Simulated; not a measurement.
# Ge2SeN2 (Cmc2_1): G0W0 under other settings

A base run on Ge2SeN2 (Cmc2_1), then changed inputs.

Program: an electronic-structure code. Level of theory: G0W0 on PBE, plane waves, PAW; PAW set soft_1. Results are calculated unless marked as measured.

**1. Starting point**

Symmetry: Cmc2_1, No. 36, orthorhombic system. Conventional cell: a = 11.278 Å, b = 5.903 Å, c = 5.183 Å, α = 90.00°, β = 90.00°, γ = 90.00°. Nearest to Ge lie 3 N at 1.85 to 1.88 Å and 1 Se at 2.38 Å. Nearest to Se lie 2 Ge at 2.38 Å. Nearest to N lie 3 Ge at 1.85 to 1.88 Å. Farther neighbours and most contacts between anions are not listed.

As a file:

```cif
data_structure
_symmetry_space_group_name_H-M 'P 1'
_symmetry_Int_Tables_number 1
_cell_length_a 6.3648
_cell_length_b 6.3648
_cell_length_c 5.1832
_cell_angle_alpha 90.000
_cell_angle_beta 90.000
_cell_angle_gamma 55.256
_cell_volume 172.54
loop_
_atom_site_label
_atom_site_type_symbol
_atom_site_fract_x
_atom_site_fract_y
_atom_site_fract_z
_atom_site_occupancy
Ge1 Ge 0.33382 0.03403 0.33372 1
Ge2 Ge 0.96597 0.66618 0.33372 1
Ge3 Ge 0.66618 0.96597 0.83372 1
Ge4 Ge 0.03403 0.33382 0.83372 1
Se5 Se 0.28980 0.71020 0.17403 1
Se6 Se 0.71020 0.28980 0.67403 1
N7 N 0.34673 0.09056 0.68127 1
N8 N 0.90944 0.65327 0.68127 1
N9 N 0.65327 0.90944 0.18127 1
N10 N 0.09056 0.34673 0.18127 1
```

The cell and positions are those that the Materials Project relaxed with its own functionals (PBE, PBE+U or r2SCAN), kept fixed.

**2. The base run: 2×2×2 mesh, 439 empty bands, screening to 108 eV, PAW set soft_1 files**

Now the one-shot GW correction: screening in the RPA, then the self-energy of the levels asked for. This step takes PAW set soft_1 files.

Input file input.yaml:

```yaml
crystal:
  lattice:
    - [5.6390191657, -2.9515389733, 0.0]
    - [5.6390191657, 2.9515389733, 0.0]
    - [0.0, 0.0, 5.183237]
  atoms:
    - { symbol: Ge, position: [0.333819, 0.03403, 0.33372] }
    - { symbol: Ge, position: [0.96597, 0.666181, 0.33372] }
    - { symbol: Ge, position: [0.666181, 0.96597, 0.83372] }
    - { symbol: Ge, position: [0.03403, 0.333819, 0.83372] }
    - { symbol: Se, position: [0.289802, 0.710198, 0.174027] }
    - { symbol: Se, position: [0.710198, 0.289802, 0.674027] }
    - { symbol: "N", position: [0.346734, 0.090559, 0.681267] }
    - { symbol: "N", position: [0.909441, 0.653266, 0.681267] }
    - { symbol: "N", position: [0.653266, 0.909441, 0.181267] }
    - { symbol: "N", position: [0.090559, 0.346734, 0.181267] }
kpoints:
  mp_grid: { grid: [2, 2, 2] }
hamiltonian:
  xc: pbe
  pseudopotentials: { kind: paw, paw: { folder: soft_1 } }
scf:
  occupations: { method: fixed }
gw:
  n_empty_bands: 439
  ecut_chi: 108
  qp_bands: [v3, c3]
  qp_kpoints: band_edges
  screening: { model: contour_deformation }
```

On the command line:

```bash
$ dft run input.yaml --threads 2 --pin off --max-ram 92160MiB --backend cuda --events-out ev --progress --plain --runs-dir out --devices 1 --max-vram 13GiB
```

Numbers of over 12 decimals in the logs are rounded to 6 here.

The log of the run:

```text
GPUs: using 1 of 1 available (devices: 1).
Engine: dft, x86_64-unknown-linux-gnu
Pseudopotentials: kind: paw
Pseudopotential: Ge, paw, valence charge 14, recommended cutoff 420 eV (normal), soft_1/Ge.paw
Pseudopotential: Se, paw, valence charge 16, recommended cutoff 420 eV (normal), soft_1/Se.paw
Pseudopotential: N, paw, valence charge 5, recommended cutoff 420 eV (normal), soft_1/N.paw
Functional definition: PBE
  parameter kappa = 0.804
  parameter beta = 0.066725
  exchange = pbe_x(kappa = kappa, mu = beta*pi^2/3)
  correlation = pbe_c(beta = beta)
device memory: the entry about to start is reckoned to put 2.5 GiB on a device that reports 25.8 GiB free (of which the cap on the GPU budget leaves the run 13.0 GiB)
GPU FFT provider: cuFFT
GPU libraries: cuBLAS 13.8.2, cuFFT 12.4.0, cuSOLVER 12.3.4
Crystal: 10 atoms, lattice volume = 172.537 Å³
Basis set: ecut = 420 eV, 3383 PW (Γ)
Bands: 65, of which v1, the nominal top of the filled ones, is band 54 counted from 1 (53 counted from 0)
Symmetry: 4 space group operations
Space group: Cmc21 (ITA 36), of the structure as read, at distance tolerance 5.6e-5 Å
k-points: 6 of 8
Non-local potential: Ge, projectors of the file, l = 0: 2, l = 1: 2, l = 2: 3, l = 3: 1
Non-local potential: Se, projectors of the file, l = 0: 2, l = 1: 2, l = 2: 3, l = 3: 1
Non-local potential: N, projectors of the file, l = 0: 2, l = 1: 2, l = 2: 1
PAW form: soft (Blöchl's): semilocal exchange-correlation on the pseudo side does not see the compensation charge
PAW one-centre angular grid: Ge, 590 points (default); XC on 64 Gauss nodes
PAW one-centre angular grid: Se, 590 points (default); XC on 64 Gauss nodes
PAW one-centre angular grid: N, 110 points (default); XC on 64 Gauss nodes
Initial density: superposition of atomic densities (chi_scale 0.1, normalization cell, long waves kept (reshape's long-wave potential 0.02 eV rms))
Initial wavefunctions: pseudopotential atomic-orbital guess
GPU buffer pool allocated for 72900 grid points (all kernels)
GPU transforms: local potential and band sums: pruned to the plane-wave sphere, on 45×45×36
Functional: x = pbe(κ = 0.804, μ = 0.219515), c = pbe(β = 0.066725)
SCF iter   1: F=—  HF=-29658.042949 eV  |F-HF|=—  |Δ(HF+E_count)|=         —  Δρ=9.22e-2  dr2=1.53e1  ethr=3.10e-3  ⟨swp⟩=5.0  Hψ=1256  notcnv=0  defer=52
preconditioner: auto → Resta (q_TF=auto, 2.523 Å⁻¹)  ε∞=2.7  [insulator: Δε(μ)=1.058 eV  Ē_g=20.237 eV  n_scr=46 (ndim 8)  ℏωp=26.5 eV  f_vac=0.060  ε∞_Penn≈2.7]
SCF iter   2: F=—  HF=-29654.492041 eV  |F-HF|=—  |Δ(HF+E_count)|=    3.55e0  Δρ=3.94e-2  dr2=1.40e0  ethr=3.10e-3  ⟨swp⟩=3.0  Hψ=647  notcnv=0  defer=47
[...]
NSCF: frozen V_eff on 1 k-points
SCF converged after 9 iterations
Free energy (F): -29654.248674 eV
Harris-Foulkes:  -29654.248673 eV  (|F-HF|=1.19e-7)
Internal energy: -29654.248674 eV  (E = F + TS)
E sigma→0 (E₀):  -29654.248674 eV
Fermi energy:    6.773391 eV
--- Per-component energies (eV) ---
  E_band       = -1471.789759
  E_kinetic    = 1105.108493
  E_local      = -16151.068712  (includes V_loc(G=0)·N_el)
  E_nonlocal   = 321.054008
  E_hartree    = 7823.574994
  E_xc         = -688.457677
  E_vxc        = -735.282711  (∫ρ·V_xc dr)
  E_paw        = -12846.658441  (= ΣΔE_a)
  E_vpaw       = -1658.742709  (= ΣTr[D̂ρ^β])
  E_aug_tail   = 0.002953  (compensation charges beyond the density's cutoff)
  E_ewald      = -9217.804291
  E_smearing   = -0.000000  (= −TS)
  E_closure    = -0.000000  (closes the sum)
  Σ components = -29654.248674   (vs F -29654.248674, Δ=0.00e0)
--- Band table (eV; the first three rows and the last of 6) ---
  k-point 0: bands = [... 50 lower, 5.8504, 6.4508, 6.5717, 6.6563, 8.4801, 9.8463, 9.8808, 11.2257, ... 7 higher]
  k-point 1: bands = [... 50 lower, 6.1191, 6.1191, 6.4863, 6.4863, 9.7517, 9.7517, 9.8701, 9.8701, ... 7 higher]
  k-point 2: bands = [... 50 lower, 5.5241, 5.5973, 6.4241, 6.7363, 10.0495, 10.0577, 10.6411, 11.2287, ... 7 higher]
  k-point 5: bands = [... 50 lower, 5.7523, 5.7523, 6.2632, 6.2632, 10.4129, 10.4129, 10.6833, 10.6833, ... 7 higher]
--- G₀W₀: contour deformation, 7 samples at zero and on the imaginary axis and 1 off it, 8 q-points, 439 empty bands' worth ---
  eigenvalues of the whole cell's RPA ε∞ on this k-mesh (on a slab, of 1 + 4πα/V) = 6.2889, 6.7470, 8.9832; static W/v taken at q = 0 is 0.138545
  bands read: the sum over 493 bands ends inside a degenerate multiplet in 3 slots, whose members it reads at an even weight; the widest, k=1: bands 493 to 494 (counted from 1) at 1/2 each
  gw.qp_kpoints: band_edges: 6 of 6 stored k-points solved, in 1 pass; an edge of the gap read off the rows below is read off those points alone
    ik  band        ε_KS         Σx   Σc(E_QP)       V_xc       Z   E_QP_lin       E_QP  E_QP is
     0    52      6.4508   -20.5359     2.6583   -17.4468  0.7436     6.0157     6.0201  root
     0    53      6.5717   -18.9552     2.7136   -15.6036  0.7368     5.9210     5.9337  root
     0    54      6.6563   -18.8353     2.5116   -15.6866  0.7402     6.0071     6.0193  root
     0    55      8.4801   -12.1973    -3.6969   -16.4746  0.7666     9.0675     9.0605  root
     0    56      9.8463   -11.3915    -3.9415   -15.9357  0.7663    10.4574    10.4489  root
     0    57      9.8808    -8.6936    -4.0253   -13.0848  0.7763    10.2497    10.2467  root
     1    52      6.1191   -20.4614     2.9876   -17.0089  0.7383     5.6488     5.6543  root
     1    53      6.4863   -18.7762     2.6132   -15.5908  0.7378     5.9047     5.9143  root
[...]
5    54      6.2632   -17.8050     2.5523   -14.5754  0.7354     5.5704     5.5859  root
     5    55     10.4129   -11.2736    -4.2469   -16.1618  0.7643    11.0649    11.0541  root
     5    56     10.4129   -11.2736    -4.2469   -16.1618  0.7643    11.0649    11.0541  root
     5    57     10.6833   -10.3193    -4.2336   -15.1559  0.7639    11.2964    11.2863  root
```

Run time: 14 s. Hardware: 1 × NVIDIA H100 80GB HBM3 (shared by 6 runs) with 2 threads of AMD EPYC 7R13 (Zen 3), shared host; peak memory 1.5 GiB.

This step gave:

```
bands summed                                 : 493
RPA ε∞ on this mesh (eigenvalues)            : 6.289, 6.747, 8.983
plane waves in the screening matrix          : 433
q-points in the mesh                         : 8
G0W0 gap on the mesh                         : 2.888 eV
k of the valence top                         : 0, -0.5, 0
k of the conduction bottom                   : 0, 0, 0
starting gap on the mesh                     : 1.707 eV
Z at the valence top                         : 0.7377
Z at the conduction bottom                   : 0.7666
least direct G0W0 gap on the computed points : 3.040 eV
```

The gap on the mesh goes from 1.71 eV to 2.89 eV, a correction of +1.18 eV, though a band edge has moved to another state.

**3. Variant: larger pair-density box**

input.yaml: that of step 2 with these lines changed.

```diff
@@ -24,4 +24,4 @@
 gw:
-  n_empty_bands: 439
-  ecut_chi: 108
+  n_empty_bands: 391
+  ecut_chi: 100
   qp_bands: [v3, c3]
@@ -29 +29,2 @@
   screening: { model: contour_deformation }
+  ecutfock_ratio: 2
```

The log of the run:

```text
GPUs: using 1 of 1 available (devices: 1).
[...]
GPU FFT provider: cuFFT
GPU libraries: cuBLAS 13.8.2, cuFFT 12.4.0, cuSOLVER 12.3.4
Crystal: 10 atoms, lattice volume = 172.537 Å³
Basis set: ecut = 420 eV, 3383 PW (Γ)
Bands: 65, of which v1, the nominal top of the filled ones, is band 54 counted from 1 (53 counted from 0)
[... 1 set-up line left out ...]
[...]
k-points: 6 of 8
[...]
GPU buffer pool allocated for 72900 grid points (all kernels)
[...]
SCF iter   1: F=—  HF=-29658.042949 eV  |F-HF|=—  |Δ(HF+E_count)|=         —  Δρ=9.22e-2  dr2=1.53e1  ethr=3.10e-3  ⟨swp⟩=5.0  Hψ=1256  notcnv=0  defer=52
[...]
SCF iter   9: F=-29654.248674 eV  HF=-29654.248673 eV  |F-HF|=1.19e-7  |Δ(HF+E_count)|=   6.05e-6  Δρ=5.96e-6  dr2=6.75e-8  ethr=9.26e-11  ⟨swp⟩=9.5  Hψ=1807  notcnv=0
SCF 1 converged in 9 iterations: F = -29654.248674 eV  dr2 = 6.75e-8
[...]
NSCF: frozen V_eff on 6 k-points
[...]
G₀W₀ screening: q 1/6
[... further progress lines ...]
[...]
SCF converged after 9 iterations
Free energy (F): -29654.248674 eV
[...]
Internal energy: -29654.248674 eV  (E = F + TS)
E sigma→0 (E₀):  -29654.248674 eV
Fermi energy:    6.773391 eV
[...]
--- Band table (eV; the first three rows and the last of 6) ---
  k-point 0: bands = [... 50 lower, 5.8504, 6.4508, 6.5717, 6.6563, 8.4801, 9.8463, 9.8808, 11.2257, ... 7 higher]
  k-point 1: bands = [... 50 lower, 6.1191, 6.1191, 6.4863, 6.4863, 9.7517, 9.7517, 9.8701, 9.8701, ... 7 higher]
  k-point 2: bands = [... 50 lower, 5.5241, 5.5973, 6.4241, 6.7363, 10.0495, 10.0577, 10.6411, 11.2287, ... 7 higher]
  k-point 5: bands = [... 50 lower, 5.7523, 5.7523, 6.2632, 6.2632, 10.4129, 10.4129, 10.6833, 10.6833, ... 7 higher]
[...]
0    52      6.4508   -20.5359     2.6987   -17.4468  0.7440     6.0569     6.0605  root
     0    53      6.5717   -18.9552     2.7476   -15.6036  0.7370     5.9565     5.9678  root
     0    54      6.6563   -18.8353     2.5451   -15.6866  0.7404     6.0419     6.0528  root
     0    55      8.4801   -12.1973    -3.6579   -16.4746  0.7669     9.1075     9.0994  root
     0    56      9.8463   -11.3915    -3.9022   -15.9357  0.7665    10.4981    10.4882  root
     0    57      9.8808    -8.6936    -3.9978   -13.0848  0.7763    10.2777    10.2743  root
     1    52      6.1191   -20.4614     3.0263   -17.0089  0.7387     5.6884     5.6930  root
     1    53      6.4863   -18.7762     2.6480   -15.5908  0.7380     5.9406     5.9490  root
[...]
5    54      6.2632   -17.8050     2.5817   -14.5754  0.7356     5.6013     5.6152  root
     5    55     10.4129   -11.2736    -4.2076   -16.1618  0.7645    11.1057    11.0934  root
     5    56     10.4129   -11.2736    -4.2076   -16.1618  0.7645    11.1057    11.0934  root
     5    57     10.6833   -10.3193    -4.1970   -15.1559  0.7641    11.3344    11.3227  root
```

The job ended after 15 s (1 × NVIDIA H100 80GB HBM3 (shared by 6 runs) with 2 threads; peak memory 1.4 GiB; 18 s of CPU time).

The G0W0 gap on the mesh is 2.891 eV.

Against the base:

| setting | base | variant |
| --- | --- | --- |
| empty bands | 439 | 391 |
| screening cutoff (eV) | 108 | 100 |
| ecutfock ratio | - | 2 |

| quantity | variant | base |
| --- | --- | --- |
| starting gap on the mesh | 1.707 | 1.707 |
| G0W0 gap on the mesh | 2.891 | 2.888 |
| least direct G0W0 gap on the computed points | 3.039 | 3.040 |
| Z at the valence top | 0.738 | 0.738 |
| Z at the conduction bottom | 0.767 | 0.767 |

**4. Variant: plasmon pole at a typed frequency**

input.yaml: that of step 3 with these lines changed.

```diff
@@ -28,3 +28,3 @@
   qp_kpoints: band_edges
-  screening: { model: contour_deformation }
-  ecutfock_ratio: 2
+  screening: { model: godby_needs }
+  plasmon_pole_fit_frequency: 25
```

The log of the run:

```text
GPUs: using 1 of 1 available (devices: 1).
[...]
GPU FFT provider: cuFFT
GPU libraries: cuBLAS 13.8.2, cuFFT 12.4.0, cuSOLVER 12.3.4
Crystal: 10 atoms, lattice volume = 172.537 Å³
Basis set: ecut = 420 eV, 3383 PW (Γ)
Bands: 65, of which v1, the nominal top of the filled ones, is band 54 counted from 1 (53 counted from 0)
[... 1 set-up line left out ...]
[...]
k-points: 6 of 8
[...]
GPU buffer pool allocated for 72900 grid points (all kernels)
[...]
SCF iter   1: F=—  HF=-29658.042949 eV  |F-HF|=—  |Δ(HF+E_count)|=         —  Δρ=9.22e-2  dr2=1.53e1  ethr=3.10e-3  ⟨swp⟩=5.0  Hψ=1256  notcnv=0  defer=52
[...]
SCF iter   9: F=-29654.248674 eV  HF=-29654.248673 eV  |F-HF|=1.19e-7  |Δ(HF+E_count)|=   6.05e-6  Δρ=5.96e-6  dr2=6.75e-8  ethr=9.26e-11  ⟨swp⟩=9.5  Hψ=1807  notcnv=0
SCF 1 converged in 9 iterations: F = -29654.248674 eV  dr2 = 6.75e-8
[...]
G₀W₀ screening: q 1/6
[... further progress lines ...]
[...]
SCF converged after 9 iterations
Free energy (F): -29654.248674 eV
[...]
Internal energy: -29654.248674 eV  (E = F + TS)
E sigma→0 (E₀):  -29654.248674 eV
Fermi energy:    6.773391 eV
[...]
--- Band table (eV; the first three rows and the last of 6) ---
  k-point 0: bands = [... 50 lower, 5.8504, 6.4508, 6.5717, 6.6563, 8.4801, 9.8463, 9.8808, 11.2257, ... 7 higher]
  k-point 1: bands = [... 50 lower, 6.1191, 6.1191, 6.4863, 6.4863, 9.7517, 9.7517, 9.8701, 9.8701, ... 7 higher]
  k-point 2: bands = [... 50 lower, 5.5241, 5.5973, 6.4241, 6.7363, 10.0495, 10.0577, 10.6411, 11.2287, ... 7 higher]
  k-point 5: bands = [... 50 lower, 5.7523, 5.7523, 6.2632, 6.2632, 10.4129, 10.4129, 10.6833, 10.6833, ... 7 higher]
--- G₀W₀: ω_p = 25.0000 eV, 8 q-points, 391 empty bands' worth ---
[...]
GN-PPA: 500688/1235053 pairs with Re ω̃² < 0 across q-mesh
[...]
0    52      6.4508   -20.5359     2.7272   -17.4468  0.7759     6.0881     6.0890  root
     0    53      6.5717   -18.9552     2.7318   -15.6036  0.7783     5.9491     5.9519  root
     0    54      6.6563   -18.8353     2.5322   -15.6866  0.7808     6.0372     6.0398  root
     0    55      8.4801   -12.1973    -3.5976   -16.4746  0.7952     9.1623     9.1599  root
     0    56      9.8463   -11.3915    -3.8360   -15.9357  0.7966    10.5573    10.5545  root
     0    57      9.8808    -8.6936    -3.9683   -13.0848  0.8068    10.3049    10.3038  root
     1    52      6.1191   -20.4614     3.0474   -17.0089  0.7728     5.7129     5.7140  root
     1    53      6.4863   -18.7762     2.6415   -15.5908  0.7781     5.9404     5.9425  root
[...]
5    54      6.2632   -17.8050     2.5421   -14.5754  0.7804     5.5723     5.5757  root
     5    55     10.4129   -11.2736    -4.1337   -16.1618  0.7969    11.1709    11.1674  root
     5    56     10.4129   -11.2736    -4.1337   -16.1618  0.7969    11.1709    11.1674  root
     5    57     10.6833   -10.3193    -4.1283   -15.1559  0.7986    11.3947    11.3916  root
```

The job ended after 18 s (1 × NVIDIA H100 80GB HBM3 (shared by 6 runs) with 2 threads; peak memory 1.5 GiB).

The G0W0 gap on the mesh is 2.946 eV.

Against the base:

| setting | base | variant |
| --- | --- | --- |
| empty bands | 439 | 391 |
| screening cutoff (eV) | 108 | 100 |
| frequency model | contour deformation | plasmon pole |
| plasmon pole fit frequency | - | 25 |

| quantity | variant | base |
| --- | --- | --- |
| starting gap on the mesh | 1.707 | 1.707 |
| G0W0 gap on the mesh | 2.946 | 2.888 |
| least direct G0W0 gap on the computed points | 3.071 | 3.040 |
| Z at the valence top | 0.776 | 0.738 |
| Z at the conduction bottom | 0.795 | 0.767 |

**5. Results**

```json
{
  "base": "2.89 eV, 14 s",
  "larger pair-density box": "2.89 eV, 15 s",
  "plasmon pole at a typed frequency": "2.95 eV, 18 s"
}
```

In words: Larger pair-density box: the gap moves by +0.003 eV. The variant differs from the base in empty bands, screening cutoff and ecutfock ratio together, so the change can't be laid to one of them. Plasmon pole at a typed frequency: the gap moves by +0.06 eV. The variant differs from the base in empty bands, screening cutoff, frequency model and plasmon pole fit frequency together, so the change can't be laid to one of them. All runs here use a coarse mesh and modest cutoffs; they test settings and are not final values. The 2×2×2 mesh is coarse for this cell (its supercell is 10 Å along the shortest edge). The RPA ε∞ on it, from the PBE start, is 6.29, 6.75 and 8.98; such meshes misread the long-range screening, most where the gap is narrow. The many-body steps are scalar-relativistic: spin-orbit coupling is not in them.

[Paths, hosts, dates, memory and timing lines, banners, echoed tables and standing remarks are left out of the program output.]

[Logs are printed without paths, hosts, clocks, repeated set-up lines and the standing remarks that a program may print on its own settings, such as how far it seeks lower states.]

[Runs of the session that timed out or met a known fault of the program may be left out.]

[Cells called generated may have been cut or substituted from an entry of the Crystallography Open Database or the Materials Project.]

[Hosts, paths, dates, database ids (printed as entryN), source tags and the programs' standing remarks are cut or masked in the printed files.]
